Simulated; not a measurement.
## Ga_Zn in ZnS (F-43m), charge 0

Wanted: the geometry of Ga_Zn at charge 0 in ZnS (F-43m), and the states that it brings. We take a cell of 54 host atoms with 1 Zn taken out and 1 Ga put in.

Program: an electronic-structure code. Level of theory: plane-wave PAW DFT, r2SCAN; relaxation and single points of a defect supercell. Results are calculated unless marked as measured.

## 1. The structure

The cell holds 54 atoms: 26 Zn, 27 S and 1 Ga. Its edges and angles: a = 11.435 Å, b = 11.435 Å, c = 11.435 Å, α = 60.0°, β = 60.0°, γ = 60.0°. It derives from ZnS (space group F-43m). Nearest the centre at fractional (0.667, 0.333, 0.667): Ga47 at 0.00 Å, S22 at 2.33 Å, S40 at 2.33 Å, S24 at 2.33 Å, S28 at 2.33 Å, Zn11 at 3.81 Å, Zn51 at 3.81 Å, Zn43 at 3.81 Å.

As a file:

```xyz
54
Lattice="0.0000 8.0855 8.0855 8.0855 0.0000 8.0855 8.0855 8.0855 0.0000" Properties=species:S:1:pos:R:3 pbc="T T T"
Zn    0.0000    0.0000    0.0000
S     4.0427    4.0427    4.0427
Zn    2.6952    2.6952    0.0000
S     6.7379    6.7379    4.0427
Zn    5.3903    5.3903    0.0000
S     9.4331    9.4331    4.0427
Zn    2.6952    0.0000    2.6952
S     6.7379    4.0427    6.7379
Zn    5.3903    2.6952    2.6952
S     9.4331    6.7379    6.7379
Zn    8.0855    5.3903    2.6952
S    12.1282    9.4331    6.7379
Zn    5.3903    0.0000    5.3903
S     9.4331    4.0427    9.4331
Zn    8.0855    2.6952    5.3903
S    12.1282    6.7379    9.4331
Zn   10.7806    5.3903    5.3903
S    14.8234    9.4331    9.4331
Zn    0.0000    2.6952    2.6952
S     4.0427    6.7379    6.7379
Zn    2.6952    5.3903    2.6952
S     6.7379    9.4331    6.7379
Zn    5.3903    8.0855    2.6952
S     9.4331   12.1282    6.7379
Zn    2.6952    2.6952    5.3903
S     6.7379    6.7379    9.4331
Zn    5.3903    5.3903    5.3903
S     9.4331    9.4331    9.4331
Zn    8.0855    8.0855    5.3903
S    12.1282   12.1282    9.4331
Zn    5.3903    2.6952    8.0855
S     9.4331    6.7379   12.1282
Zn    8.0855    5.3903    8.0855
S    12.1282    9.4331   12.1282
Zn   10.7806    8.0855    8.0855
S    14.8234   12.1282   12.1282
Zn    0.0000    5.3903    5.3903
S     4.0427    9.4331    9.4331
Zn    2.6952    8.0855    5.3903
S     6.7379   12.1282    9.4331
Zn    5.3903   10.7806    5.3903
S     9.4331   14.8234    9.4331
Zn    2.6952    5.3903    8.0855
S     6.7379    9.4331   12.1282
Zn    5.3903    8.0855    8.0855
S     9.4331   12.1282   12.1282
Ga    8.0855   10.7806    8.0855
S    12.1282   14.8234   12.1282
Zn    5.3903    5.3903   10.7806
S     9.4331    9.4331   14.8234
Zn    8.0855    8.0855   10.7806
S    12.1282   12.1282   14.8234
Zn   10.7806   10.7806   10.7806
S    14.8234   14.8234   14.8234
```

Screening for the image-charge correction: ε∞ = 6.09, ε0 = 9.21, computed on the host (DFPT, PBEsol, on the r2SCAN cell), and a cell off the functional's own equilibrium shifts the ionic part.

The cell's shortest repeat is 11.4 Å.

The total moment is held at 1 μB.

## 2. Relaxation, r2SCAN

Random displacements of about 0.05 Å break the site symmetry at the start, so that the relaxation can reach a distorted minimum if there is one. Forces are taken at one point at (¼, ¼, ¼). The electron count is odd, so at least one spin is unpaired; this run locks the moment at 1 μB.

q0_M1.relax/input.yaml reads:

```yaml
crystal:
  lattice:
    - [0.0, 2.69516123, 2.69516123]
    - [2.69516123, 0.0, 2.69516123]
    - [2.69516123, 2.69516123, 0.0]
  atoms:
    - { symbol: Zn, position: [0.0, 0.0, 0.0] }
    - { symbol: S, position: [0.75, 0.75, 0.75] }
  supercell: [3, 3, 3]
  defects: [{ substitution: { at: 46, symbol: Ga } }]
basis:
  ecutwfc: 500
  xc_grid: 2
hamiltonian:
  xc: r2scan
  pseudopotentials: { kind: paw, paw: { folder: soft_1 } }
kpoints:
  mp_grid: { grid: [1, 1, 1], shift: [0.25, 0.25, 0.25] }
magnetization:
  spin_polarized: true
  initial_magnetization: 1
  spin_locking: { lock_magnetization: hard }
scf:
  occupations: { method: fixed }
  max_iter: 100
output:
  forces: true
  charged_corrections: { epsilon: 6.09, static_epsilon: 9.21 }
relax:
  f_tol: 0.02
  max_steps: 80
  random_displacement: { amplitude: 0.05, seed: 8451 }
checkpoint:
  write: "../q0_M1.relax.run"
  compress: false
  write_wavefunctions: true
  write_every: 100000
```

The run is started by

```console
$ dft run input.yaml --threads 4 --pin off --max-ram 15073MiB --backend cpu --events-out ev --progress --plain --runs-dir out
```

Numbers of over 12 decimals in the logs are rounded to 6 here.

The program printed:

```text
[... repeated set-up lines and file paths are left out, and long positions are rounded to six places ...]
Warning: This run holds its total moment fixed (magnetization.spin_locking.lock_magnetization: hard) and mixes its density by anderson or broyden (scf.mixing.algorithm, typed or taken by auto). [...]
Engine: dft, aarch64-unknown-linux-gnu
Pseudopotentials: kind: paw
Pseudopotential: Zn, paw, valence charge 12, recommended cutoff 500 eV (meta_gga), soft_1/Zn.paw
Pseudopotential: S, paw, valence charge 6, recommended cutoff 500 eV (meta_gga), soft_1/S.paw
Pseudopotential: Ga, paw, valence charge 13, recommended cutoff 500 eV (meta_gga), soft_1/Ga.paw
Functional definition: r2SCAN
  parameter k0 = 0.174
  parameter k1 = 0.065
  parameter a1 = 4.9479
  exchange = r2scan_x(k0 = k0, k1 = k1, a1 = a1)
  correlation = r2scan_c
Crystal: 54 atoms, lattice volume = 1057.178 Å³
Basis set: ecut = 500 eV, 26813 PW (Γ), exchange–correlation on 180×180×180 points (8 copies of the dense FFT grid, shifted against one another)
Bands: 298, of which v1, the nominal top of the filled ones, is band 244 counted from 1 (243 counted from 0)
Symmetry: 1 space group operations
k-points: 1
Non-local potential: Zn, projectors of the file, l = 0: 2, l = 1: 2, l = 2: 3, l = 3: 1
Non-local potential: S, projectors of the file, l = 0: 2, l = 1: 2, l = 2: 1
Non-local potential: Ga, projectors of the file, l = 0: 2, l = 1: 2, l = 2: 3, l = 3: 1
PAW form: soft (Blöchl's): semilocal exchange-correlation on the pseudo side does not see the compensation charge
PAW frozen core: Zn, regenerated for the run's functional (the file was generated under x = pbe(κ = 0.804, μ = 0.219515), c = pbe(β = 0.066725))
PAW frozen core: S, regenerated for the run's functional (the file was generated under x = pbe(κ = 0.804, μ = 0.219515), c = pbe(β = 0.066725))
PAW frozen core: Ga, regenerated for the run's functional (the file was generated under x = pbe(κ = 0.804, μ = 0.219515), c = pbe(β = 0.066725))
PAW one-centre angular grid: Zn, 590 points (default); XC on 160 Gauss nodes
PAW one-centre angular grid: S, 302 points (default); XC on 160 Gauss nodes
PAW one-centre angular grid: Ga, 590 points (default); XC on 160 Gauss nodes
Initial density: superposition of atomic densities (chi_scale 0.1, normalization cell, long waves kept (reshape's long-wave potential 0.18 eV rms))
Starting moments: Σ|m| = 1 μB on 54 of 54 sites
Initial wavefunctions: pseudopotential atomic-orbital guess
Functional: x = r2scan, c = r2scan; τ floored in thin density (d = 2e-4 eV/Å³)
SCF iter   1: F=—  HF=-114765.133892 eV  |F-HF|=—  |Δ(HF+E_count)|=         —  Δρ=2.87e-2 (↑2.64e-2 ↓2.87e-2)  dr2=2.06e1  dr2_τ=1.05e-1  dr2_m=1.73e-2  M=1.000 μB ∫|m|=1.007 μB  β_m=1.20  ethr=3.10e-3  ⟨swp⟩=5.0  Hψ=2194  notcnv=0  defer=94
preconditioner: auto → Resta (q_TF=auto, 2.398 Å⁻¹)  ε∞=5.4  [insulator: Δε(μ)=0.700 eV  Ē_g=12.082 eV  n_scr=258 (ndim 8)  ℏωp=25.2 eV  f_vac=0.000  ε∞_Penn≈5.4]
spin=Collinear: Resta preconditioning applied to the charge; magnetization (m = ρ↑ − ρ↓) channel mixes plain (no charge-response kernel on spin).
SCF iter   2: F=—  HF=-114762.963684 eV  |F-HF|=—  |Δ(HF+E_count)|=    2.17e0  Δρ=1.59e-2 (↑1.59e-2 ↓1.58e-2)  dr2=7.94e0  dr2_τ=1.22e-2  dr2_m=1.27e-3  M=1.000 μB ∫|m|=1.052 μB  β_m=1.20  ethr=3.10e-3  ⟨swp⟩=3.0  Hψ=1085  notcnv=0  defer=104  κ⁻¹=1.0e0(r=1)
SCF iter   3: F=—  HF=-114762.594920 eV  |F-HF|=—  |Δ(HF+E_count)|=   3.69e-1  Δρ=5.71e-3 (↑5.69e-3 ↓5.71e-3)  dr2=1.22e0  dr2_τ=3.40e-3  dr2_m=3.90e-3  M=1.000 μB ∫|m|=1.140 μB  β_m=1.20  ethr=1.63e-3  ⟨swp⟩=4.0  Hψ=987  notcnv=0  defer=104  κ⁻¹=3.4e-2(r=2)
SCF iter   4: F=—  HF=-114762.569460 eV  |F-HF|=—  |Δ(HF+E_count)|=   2.55e-2  Δρ=2.69e-3 (↑2.49e-3 ↓2.69e-3)  dr2=2.77e-1  dr2_τ=8.96e-4  dr2_m=1.51e-3  M=1.000 μB ∫|m|=1.172 μB  β_m=1.20  ethr=2.50e-4  ⟨swp⟩=2.5  Hψ=1152  notcnv=0  defer=105  κ⁻¹=1.0e-2(r=3)
SCF iter   5: F=—  HF=-114762.639841 eV  |F-HF|=—  |Δ(HF+E_count)|=   7.04e-2  Δρ=1.42e-3 (↑1.42e-3 ↓1.23e-3)  dr2=5.49e-2  dr2_τ=2.27e-4  dr2_m=9.70e-4  M=1.000 μB ∫|m|=1.154 μB  β_m=1.20  ethr=5.68e-5  ⟨swp⟩=2.5  Hψ=928  notcnv=0  defer=105  κ⁻¹=4.4e-3(r=4)
SCF iter   6: F=—  HF=-114762.654852 eV  |F-HF|=—  |Δ(HF+E_count)|=   1.50e-2  Δρ=8.45e-4 (↑7.47e-4 ↓8.45e-4)  dr2=1.64e-2  dr2_τ=5.81e-5  dr2_m=7.45e-5  M=1.000 μB ∫|m|=1.143 μB  β_m=1.20  ethr=1.13e-5  ⟨swp⟩=3.0  Hψ=961  notcnv=0  defer=105  κ⁻¹=4.5e-4(r=5)
SCF iter   7: F=—  HF=-114762.653617 eV  |F-HF|=—  |Δ(HF+E_count)|=   1.24e-3  Δρ=4.30e-4 (↑4.30e-4 ↓3.75e-4)  dr2=4.50e-3  dr2_τ=1.82e-5  dr2_m=3.04e-5  M=1.000 μB ∫|m|=1.144 μB  β_m=1.20  ethr=3.36e-6  ⟨swp⟩=2.0  Hψ=990  notcnv=0  defer=105  κ⁻¹=1.9e-4(r=6)
SCF iter   8: F=—  HF=-114762.654157 eV  |F-HF|=—  |Δ(HF+E_count)|=   5.40e-4  Δρ=1.53e-4 (↑1.53e-4 ↓1.33e-4)  dr2=4.70e-4  dr2_τ=3.10e-6  dr2_m=7.85e-6  M=1.000 μB ∫|m|=1.145 μB  β_m=1.20  ethr=9.24e-7  ⟨swp⟩=2.0  Hψ=1087  notcnv=0  defer=105  κ⁻¹=1.3e-5(r=7)
SCF iter   9: F=—  HF=-114762.654753 eV  |F-HF|=—  |Δ(HF+E_count)|=   5.96e-4  Δρ=1.08e-4 (↑1.07e-4 ↓1.08e-4)  dr2=2.60e-4  dr2_τ=1.08e-6  dr2_m=4.35e-7  M=1.000 μB ∫|m|=1.145 μB  β_m=1.20  ethr=9.65e-8  ⟨swp⟩=2.0  Hψ=972  notcnv=0  defer=105  κ⁻¹=3.6e-6(r=8)
SCF iter  10: F=—  HF=-114762.654946 eV  |F-HF|=—  |Δ(HF+E_count)|=   1.93e-4  Δρ=4.73e-5 (↑4.73e-5 ↓4.36e-5)  dr2=5.91e-5  dr2_τ=1.52e-7  dr2_m=4.03e-7  M=1.000 μB ∫|m|=1.145 μB  β_m=1.20  ethr=5.33e-8  ⟨swp⟩=2.0  Hψ=966  notcnv=0  defer=105  κ⁻¹=2.1e-6(r=8)
SCF iter  11: F=—  HF=-114762.654902 eV  |F-HF|=—  |Δ(HF+E_count)|=   4.36e-5  Δρ=2.28e-5 (↑2.28e-5 ↓2.13e-5)  dr2=1.73e-5  dr2_τ=6.88e-8  dr2_m=1.05e-7  M=1.000 μB ∫|m|=1.145 μB  β_m=1.20  ethr=1.21e-8  ⟨swp⟩=2.0  Hψ=930  notcnv=0  defer=105  κ⁻¹=4.4e-6(r=8)
SCF iter  12: F=—  HF=-114762.654889 eV  |F-HF|=—  |Δ(HF+E_count)|=   1.33e-5  Δρ=9.71e-6 (↑9.51e-6 ↓9.71e-6)  dr2=1.70e-6  dr2_τ=1.23e-8  dr2_m=6.56e-8  M=1.000 μB ∫|m|=1.145 μB  β_m=1.20  ethr=2.05e-9  ⟨swp⟩=4.0  Hψ=1952  notcnv=0  κ⁻¹=7.6e-6(r=8)
SCF iter  13: F=-114762.654895 eV  HF=-114762.654892 eV  |F-HF|=2.66e-6  |Δ(HF+E_count)|=   2.66e-6  Δρ=7.42e-6 (↑7.30e-6 ↓7.42e-6)  dr2=7.27e-7  dr2_τ=3.76e-9  dr2_m=3.20e-9  M=1.000 μB ∫|m|=1.145 μB  ethr=3.50e-10  ⟨swp⟩=3.0  Hψ=1578  notcnv=0
SCF 1 converged in 13 iterations: F = -114762.654895 eV  dr2 = 7.27e-7
  greatest PAW one-centre occupation: 0.994 electrons in one spin orbital (limit 2), on the Ga atom at site 46 (counted from 0), in its partial waves of l = 2
[...]
SCF iter   1: F=—  HF=-114763.314824 eV  |F-HF|=—  |Δ(HF+E_count)|=         —  Δρ=1.63e-4 (↑1.32e-4 ↓1.63e-4)  dr2=4.30e-4  dr2_τ=4.80e-4  dr2_m=3.60e-5  M=1.000 μB ∫|m|=1.186 μB  β_m=1.20  ethr=9.28e-7  ⟨swp⟩=5.0  Hψ=1487  notcnv=0  defer=105
SCF iter   2: F=—  HF=-114763.316430 eV  |F-HF|=—  |Δ(HF+E_count)|=   1.61e-3  Δρ=1.03e-4 (↑1.03e-4 ↓9.60e-5)  dr2=1.83e-4  dr2_τ=8.42e-7  dr2_m=1.27e-6  M=1.000 μB ∫|m|=1.186 μB  β_m=1.20  ethr=8.83e-8  ⟨swp⟩=3.0  Hψ=1165  notcnv=0  defer=105  κ⁻¹=1.0e0(r=1)
SCF iter   3: F=—  HF=-114763.316431 eV  |F-HF|=—  |Δ(HF+E_count)|=   1.60e-6  Δρ=7.11e-5 (↑6.83e-5 ↓7.11e-5)  dr2=9.55e-5  dr2_τ=3.67e-7  dr2_m=1.45e-7  M=1.000 μB ∫|m|=1.186 μB  β_m=1.20  ethr=3.76e-8  ⟨swp⟩=2.0  Hψ=502  notcnv=0  defer=103  κ⁻¹=2.7e-2(r=2)
SCF iter   4: F=—  HF=-114763.317102 eV  |F-HF|=—  |Δ(HF+E_count)|=   6.71e-4  Δρ=1.53e-5 (↑1.41e-5 ↓1.53e-5)  dr2=8.47e-6  dr2_τ=2.37e-8  dr2_m=3.72e-7  M=1.000 μB ∫|m|=1.186 μB  β_m=1.20  ethr=1.96e-8  ⟨swp⟩=2.5  Hψ=987  notcnv=0  defer=96  κ⁻¹=4.5e-3(r=3)
SCF iter   5: F=—  HF=-114763.317105 eV  |F-HF|=—  |Δ(HF+E_count)|=   2.14e-6  Δρ=9.39e-6 (↑9.39e-6 ↓8.70e-6)  dr2=4.46e-6  dr2_τ=6.53e-9  dr2_m=8.20e-9  M=1.000 μB ∫|m|=1.186 μB  β_m=1.20  ethr=1.74e-9  ⟨swp⟩=2.0  Hψ=953  notcnv=0  defer=96  κ⁻¹=9.2e-4(r=4)
SCF iter   6: F=—  HF=-114763.317105 eV  |F-HF|=—  |Δ(HF+E_count)|=   1.72e-7  Δρ=2.77e-6 (↑2.69e-6 ↓2.77e-6)  dr2=3.54e-7  dr2_τ=2.35e-9  dr2_m=1.97e-8  M=1.000 μB ∫|m|=1.186 μB  β_m=1.20  ethr=9.15e-10  ⟨swp⟩=2.0  Hψ=987  notcnv=0  defer=96  κ⁻¹=1.8e-4(r=5)
SCF iter   7: F=—  HF=-114763.317105 eV  |F-HF|=—  |Δ(HF+E_count)|=   1.45e-7  Δρ=1.88e-6 (↑1.88e-6 ↓1.78e-6)  dr2=1.74e-7  dr2_τ=5.48e-10  dr2_m=1.28e-9  M=1.000 μB ∫|m|=1.186 μB  β_m=1.20  ethr=2.05e-11  ⟨swp⟩=5.0  Hψ=2148  notcnv=0  κ⁻¹=3.8e-5(r=6)
SCF iter   8: F=—  HF=-114763.317105 eV  |F-HF|=—  |Δ(HF+E_count)|=   4.09e-8  Δρ=1.06e-6 (↑9.75e-7 ↓1.06e-6)  dr2=4.88e-8  dr2_τ=1.47e-10  dr2_m=6.42e-10  M=1.000 μB ∫|m|=1.186 μB  β_m=1.20  ethr=2.05e-11  ⟨swp⟩=4.0  Hψ=1987  notcnv=0  κ⁻¹=1.8e-5(r=7)
SCF iter   9: F=-114763.317105 eV  HF=-114763.317105 eV  |F-HF|=7.28e-10  |Δ(HF+E_count)|=   2.19e-8  Δρ=4.66e-7 (↑4.66e-7 ↓4.35e-7)  dr2=8.26e-9  dr2_τ=2.82e-11  dr2_m=1.39e-10  M=1.000 μB ∫|m|=1.186 μB  ethr=1.00e-11  ⟨swp⟩=3.5  Hψ=1660  notcnv=0
SCF 6 converged in 9 iterations: F = -114763.317105 eV  dr2 = 8.26e-9
relax step   6: F+E_penalty+E_count = -114763.31710499 eV  Δ(F+E_penalty+E_count) = -3.015e-4 eV  max|allowed force component| = 7.789e-3 eV/Å  Δτ_max = 0.0089 Å  (9 SCF iters, accepted)
NSCF: frozen V_eff on 1 k-points
the band table was solved once a step of the walk had ended and its energy, with any forces and stress, was formed, with the checks that follow a solve (2634 applications of the Hamiltonian). They found nothing against the state; [...]
iter 1 solved again at ethr=1.70e-12 eV; its pass at ethr=3.10e-3 eV (dr2=8.30e-9 eV) is discarded
SCF iter   1: F=—  HF=-114763.317105 eV  |F-HF|=—  |Δ(HF+E_count)|=         —  Δρ=4.65e-7 (↑4.65e-7 ↓4.36e-7)  dr2=8.29e-9  dr2_τ=2.81e-11  dr2_m=1.39e-10  M=1.000 μB ∫|m|=1.186 μB  β_m=1.20  ethr=1.70e-12  ⟨swp⟩=2.0  Hψ=2128  notcnv=0
SCF iter   2: F=-114763.317105 eV  HF=-114763.317105 eV  |F-HF|=7.86e-10  |Δ(HF+E_count)|=  7.42e-10  Δρ=3.38e-7 (↑3.38e-7 ↓3.38e-7)  dr2=5.10e-9  dr2_τ=1.39e-11  dr2_m=1.13e-11  M=1.000 μB ∫|m|=1.186 μB  ethr=1.70e-12  ⟨swp⟩=3.0  Hψ=1300  notcnv=0
SCF 7 converged in 2 iterations: F = -114763.317105 eV  dr2 = 5.10e-9
NSCF: frozen V_eff on 1 k-points
the band table was solved once a step of the walk had ended and its energy, with any forces and stress, was formed, with the checks that follow a solve (1829 applications of the Hamiltonian). They found nothing against the state; [...]
SCF converged after 2 iterations
Stability not checked: this state was not tested for a lower state beside it, because the mixer in use, unlike msr1, does not test its closes by its own steps (another_mixer; see scf.mixing.algorithm and scf.lower_state_search)
Magnetization: 1.0000 μB (244.0000 up, 243.0000 down)
Absolute magnetization: 1.1202 μB (∫|ρ↑−ρ↓|, with the PAW one-centre terms)
Spin contamination: 0.0023 ħ² per cell (⟨S²⟩ above its minimum at these occupations)
Per-site moments (μB) at R_I (Å): [(9.606618774038811e-5, 0.959811), (0.00912818, 0.955348), (5.026407236456118e-5, 0.959735), [... 51 left out ...]
Free energy (F): -114763.317105 eV
Harris-Foulkes:  -114763.317105 eV  (|F-HF|=7.86e-10)
Internal energy: -114763.317105 eV  (E = F + TS)
E sigma→0 (E₀):  -114763.317105 eV
Fermi energy:    8.090137 (↑ 8.090137, ↓ 5.569225) eV
--- Per-component energies (eV) ---
  E_band       = -98.153805
  E_kinetic    = 6777.181505
  E_local      = -60709.877808  (includes V_loc(G=0)·N_el)
  E_nonlocal   = 22322.704362
  E_hartree    = 23581.869061
  E_xc         = -4147.207413
  E_vxc        = -3803.319222  (∫ρ·V_xc dr)
  E_paw        = -68488.136546  (= ΣΔE_a)
  E_vpaw       = -12033.298247  (= ΣTr[D̂ρ^β])
  E_aug_tail   = 0.001819  (compensation charges beyond the density's cutoff)
  E_vtau       = 184.715625  (kinetic-family band-sum trace: ∫τ·v_τ [+ j·A + Jᵃ·Aᵃ] dr)
  E_ewald      = -34091.487280
  E_core_change = -8.364805  (= ΣΔE_core)
  E_smearing   = -0.000000  (= −TS)
  E_closure    = 0.000000  (closes the sum)
  Σ components = -114763.317105   (vs F -114763.317105, Δ=0.00e0)
--- Forces (eV/Å), atoms counted from 1 ---
  atom   1  Zn    -0.00056401    -0.00069557     0.00114394
  atom   2  S     -0.00164016     0.00753629    -0.00127572
  [... 8 atoms left out ...]
  atom  11  Zn    -0.00348130    -0.00304507    -0.00484966
  [... 10 atoms left out ...]
  atom  22  S      0.00581867    -0.00667159     0.00265184
  [... 1 atom left out ...]
  atom  24  S      0.00655106     0.00421012     0.00117663
  atom  25  Zn    -0.00122746     0.00039787     0.00183115
  [... 2 atoms left out ...]
  atom  28  S      0.00000840     0.00342629    -0.00054182
  [... 6 atoms left out ...]
  atom  35  Zn    -0.00119682    -0.00328563     0.00166870
  [... 4 atoms left out ...]
  atom  40  S      0.00596133     0.00403270     0.00751981
  [... 2 atoms left out ...]
  atom  43  Zn    -0.00353907    -0.00226179    -0.00079318
  [... 3 atoms left out ...]
  atom  47  Ga    -0.00449817     0.00509071    -0.00027061
  [... 5 atoms left out ...]
  atom  53  Zn    -0.00148715    -0.00052580    -0.00148047
  [... 1 atom left out ...]
  max |Σ_I F_I| component: 1.36e-3 eV/Å
--- Band table (eV) ---
  k-point 0 ↑: bands = ["-8.5922", "-8.5721", "-8.5714", "-8.4002", [... 290 left out ...] "12.8257", "12.8640", "12.8643", "12.9511"]
  k-point 0 ↓: bands = ["-8.4934", "-8.4762", "-8.4755", "-8.2954", [... 290 left out ...] "12.8513", "12.8985", "12.8990", "12.9710"]
--- Relaxed structure (6 steps of the walk, 6 accepted, 0 SCFs on fresh bases) ---
  F+E_penalty+E_count = -114763.31710499 eV   max|allowed force component| = 7.789e-3 eV/Å
  atoms:
    - { symbol: Zn, position: [-0.000541, -0.001411, -0.000743] }
    - { symbol: S, position: [0.251007, 0.249106, 0.250765] }
    [... 8 atoms left out ...]
    - { symbol: Zn, position: [0.002587, 0.331780, 0.665486] }
    [... 10 atoms left out ...]
    - { symbol: S, position: [0.584593, 0.250504, 0.584341] }
    [... 1 atom left out ...]
    - { symbol: S, position: [0.577967, 0.243975, 0.928662] }
    - { symbol: Zn, position: [0.329183, 0.332336, 0.002735] }
    [... 2 atoms left out ...]
    - { symbol: S, position: [0.577752, 0.595475, 0.577571] }
    [... 6 atoms left out ...]
    - { symbol: Zn, position: [0.329050, 0.669099, 0.666132] }
    [... 4 atoms left out ...]
    - { symbol: S, position: [0.928905, 0.243948, 0.577731] }
    [... 2 atoms left out ...]
    - { symbol: Zn, position: [0.665660, 0.331791, 0.002376] }
    [... 3 atoms left out ...]
    - { symbol: Ga, position: [0.670415, 0.336987, 0.670237] }
    [... 5 atoms left out ...]
    - { symbol: Zn, position: [0.665673, 0.668804, 0.665462] }
    [... 1 atom left out ...]
```

The job ended after 6.5 min (4 threads of Arm Neoverse V2, shared host; peak memory 5 GiB).

Relaxation path:

| step | energy less that of the first step (eV) | largest force component (eV/Å) |
| --- | --- | --- |
| 1 | 0.0000 | 0.7904 |
| 2 | -0.4635 | 0.4955 |
| 3 | -0.6286 | 0.2236 |
| 4 | -0.6560 | 0.0867 |
| 5 | -0.6619 | 0.0216 |
| 6 | -0.6622 | 0.0078 |

The atoms that moved most (Å, from the sites as typed, ahead of the random displacement, the mean shift of all atoms taken out):

| atom | dx | dy | dz | length |
| --- | --- | --- | --- | --- |
| S28 | 0.058 | -0.090 | 0.058 | 0.121 |
| S40 | -0.088 | 0.056 | 0.055 | 0.118 |
| S24 | 0.055 | 0.056 | -0.087 | 0.117 |
| Ga47 | 0.065 | 0.061 | 0.065 | 0.110 |
| Zn37 | -0.010 | 0.022 | -0.037 | 0.044 |
| Zn35 | 0.022 | -0.037 | -0.010 | 0.044 |
| Zn5 | -0.037 | 0.022 | -0.010 | 0.044 |
| Zn51 | -0.010 | -0.037 | 0.022 | 0.044 |

The largest force component ends at 0.0078 eV/Å, within the tolerance of 0.02 eV/Å. The energy fell by 0.66 eV, counted from the randomly displaced start.

Neighbours of Ga47 at the end:

| atom | distance (Å) |
| --- | --- |
| S22 | 2.411 |
| S24 | 2.416 |
| S28 | 2.417 |
| S40 | 2.417 |
| Zn53 | 3.741 |
| Zn43 | 3.742 |
| Zn11 | 3.742 |
| Zn51 | 3.852 |
| Zn35 | 3.852 |
| Zn25 | 3.854 |
| Zn9 | 3.855 |
| Zn5 | 3.857 |
| Zn37 | 3.858 |
| Zn29 | 3.895 |
| Zn45 | 3.895 |
| Zn41 | 3.898 |

(Continued in part 2 of 2.)

[Logs are printed without paths, hosts, clocks, repeated set-up lines and the standing remarks that a program may print on its own settings, such as how far it seeks lower states.]

[Hosts, paths, dates, database ids (printed as entryN), source tags and the programs' standing remarks are cut or masked in the printed files.]

[A defect's name tells the site on which it was built; relaxed atoms can leave that site.]

[For some hosts the program warned that the k-mesh of the response run may be too coarse for force constants and the static dielectric constant; such warnings are not shown here.]
